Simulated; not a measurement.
## CaO (Lime, Fm-3m): vibrational entropy S against temperature, fitted and tested on a withheld row

System: CaO (Lime, Fm-3m), 1 Ca and 1 O in the cell. Cell as run: a = 3.416, b = 3.416, c = 3.416 Å, angles 60.0, 60.0, 60.0°, 2 atoms. From the study “CaO (Lime, Fm-3m): phonons and vibrational spectra”.

Method: DFT PBE, scalar-relativistic, plane waves, PAW. Settings shared by all rows: cutoff 420 eV, 8×8×8 k-mesh, 4×4×4 q-mesh, fixed occupations. Without the field, the optical modes at Γ form one degenerate level at 255 cm⁻¹. With the macroscopic field of the longitudinal modes the top of the zone-centre spectrum lies at 537 cm⁻¹, against 255 cm⁻¹ without it. These are harmonic frequencies at zero temperature: anharmonic shifts, linewidths and thermal expansion are left out.

Harmonic thermodynamic functions per atom, from the density of states. Interpolated from a 4×4×4 q mesh.

Results; the value marked ? is withheld:

```csv
temperature (K),vibrational entropy S (J/mol-atom/K)
0,0.00
50,0.52
100,3.81
200,13.20
300,21.23
400,27.59
500,32.77
600,37.10
700,?
800,44.06
900,46.94
1000,49.52
```

Q: Choose a law, fit it, and give the withheld vibrational entropy S (temperature = 700 K).

**Law.** At high temperature the harmonic entropy is S = 3R [ln(T/θ₀) + 1] + b/T², with kθ₀ the geometric mean of ħω, so S − 3R ln T is a straight line in 1/T² (3R = 24.943 J/(mol K), T in K). Only rows from 300 K up are used. In symbols, S − 3R ln T = c0 + c1 (10⁴/T²), with vibrational entropy S in J/mol-atom/K.

**Fit.** Least squares on 7 rows: the means are 0.0399084 for 10⁴/T² and -122.257 for S − 3R ln T; the sums about the means are Sxx = 0.00797109 and Sxy = 0.137132. So c1 = Sxy/Sxx = 17.2037 and c0 = -122.257 − c1 × 0.0399084 = -122.944.

```csv
temperature (K),10⁴/T²,S − 3R ln T,computed,fit,computed − fit
300,0.11111,-121.0417,21.23,21.239,-0.009
400,0.0625,-121.8575,27.59,27.579,0.011
500,0.04,-122.2435,32.77,32.758,0.012
600,0.027778,-122.4612,37.10,37.095,0.005
800,0.015625,-122.6769,44.06,44.062,-0.002
900,0.012346,-122.7349,46.94,46.943,-0.003
1000,0.01,-122.7829,49.52,49.531,-0.011
```

The intercept is 3R (1 − ln θ₀), so θ₀ = exp(1 − c0/3R) = 376 K, or 261 cm⁻¹.

**Prediction.** At temperature = 700 K, 10⁴/T² = 0.020408, the fit gives S − 3R ln T = -122.5929, so the law predicts 40.813 J/mol-atom/K. The computed value is 40.81 J/mol-atom/K, within one unit of its last digit of the prediction. The row lies between fitted rows, so this is an interpolation.

Measured cost: 35 s on 4 threads of Arm Neoverse V1, shared host (DFPT phonons, PBE, CaO, 2 atoms, k-mesh 8×8×8, cutoff 420 eV, q-mesh 4×4×4).

[Logs are printed without paths, hosts, clocks, repeated set-up lines and the standing remarks that a program may print on its own settings, such as how far it seeks lower states.]

[Hosts, paths, dates, database ids (printed as entryN), source tags and the programs' standing remarks are cut or masked in the printed files.]
